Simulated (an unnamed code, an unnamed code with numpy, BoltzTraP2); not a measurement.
# NaCl: electron mobility, acoustic against temperature, fitted and tested on a withheld row

The database entry behind the starting cell differs from later determinations by our own check (an axis about 0.4 % short against later determinations), so it need not match the best structure at ambient conditions.

System: NaCl, 1 Na and 1 Cl in the cell, space group Fm-3m. Cell as run: a = 3.974, b = 3.974, c = 3.974 Å, angles 60.0, 60.0, 60.0°, 2 atoms. From the study “NaCl: polar coupling, polarons and model mobilities”.

Method: DFT PBE, scalar-relativistic, plane waves, PAW (unnamed code). Settings shared by all rows: cutoff 420 eV. The relaxation-time mobilities include in-scattering, computed again from the inputs after a first pass without it. The continuum model cannot tell whether a carrier traps itself on a few atoms, as holes do in many halides and oxides. Two models stand side by side: the polaron model dresses the carrier and counts polar modes alone, while the relaxation-time model keeps the bare mass and adds acoustic and impurity scattering, so their mobilities need not agree. Hellwarth's formula also reads low where kT is well under the phonon energy, by about 3kT/2ħω. These are closed-form models on parabolic, isotropic bands, good for trends.

Models at n = N_ionised = 1e16 cm^-3; no intervalley or optical deformation scattering.

Results; the value marked ? is withheld:

```
temperature (K)  electron mobility, acoustic (cm²/Vs)
            100                                 38700
            150                                 21100
            200                                 13700
            300                                     ?
            400                                  4850
            500                                  3470
            700                                  2090
```

Q: Choose a law, fit it, and give the withheld electron mobility, acoustic (temperature = 300 K).

**Law.** Phonon-limited mobilities often follow a power of the temperature over a limited range, a straight line of ln μ against ln T. Only rows from 200 K up are used. In symbols, ln μ = c0 + c1 ln T, with electron mobility, acoustic in cm²/Vs.

**Fit.** Least squares on 4 rows: the means are 6.01388 for ln T and 8.45218 for ln μ; the sums about the means are Sxx = 0.841449 and Sxy = -1.26256. So c1 = Sxy/Sxx = -1.5005 and c0 = 8.45218 − c1 × 6.01388 = 17.476.

```
temperature (K)    ln T    ln μ  computed      fit  computed − fit
            200  5.2983  9.5252     13700  13710.3           -10.3
            400  5.9915  8.4867      4850   4845.3             4.7
            500  6.2146  8.1519      3470   3466.8             3.2
            700  6.5511  7.6449      2090   2092.4            -2.4
```

The exponent is c1 = -1.5, so μ goes as T^-1.5 over this range. This recovers the T^(−3/2) law that the deformation-potential formula has built in.

**Prediction.** At temperature = 300 K, ln T = 5.7038, the fit gives ln μ = 8.9174, so the law predicts 7461.0 cm²/Vs. The computed value is 7460 cm²/Vs, 1.0 below the prediction (under 0.1 % of it). The row lies between fitted rows, so this is an interpolation.

Wall times in the study that this comes from, which may hold more runs than are used here (PBE, NaCl, 2 atoms), all on 4 threads of Arm Neoverse V2, shared host:

| program | run | k-mesh | cutoff | dense mesh | runs | wall time |
| --- | --- | --- | --- | --- | --- | --- |
| unnamed code | SCF | 6×6×6 | 420 eV | – | 1 | 0.3 s |
| unnamed code | SCF | 8×8×8 | 420 eV | – | 1 | 0.45 s |
| unnamed code | SCF, dense-mesh levels and bands, from a saved state | 8×8×8 | 420 eV | 20×20×20 | 1 | 1.7 s |
| unnamed code | SCF and states at listed k-points, from a saved state | 8×8×8 | 420 eV | – | 1 | 0.93 s |
| BoltzTraP2 | BoltzTraP2 interpolation and integration | – | – | 20×20×20 | 1 | 6.6 s |
| unnamed code | SCF and states at listed k-points | 6×6×6 | 420 eV | – | 6 | 0.42 to 0.6 s each |
| unnamed code | DFPT phonons | 8×8×8 | 420 eV | – | 1 | 3.9 s |

[Launcher and loader lines and one remark on files are left out of these logs.]

[Logs are printed without paths, hosts, clocks, repeated set-up lines and the standing remarks that a program may print on its own settings, such as how far it seeks lower states.]

[Hosts, paths, dates, database ids (printed as entryN), source tags and the programs' standing remarks are cut or masked in the printed files.]
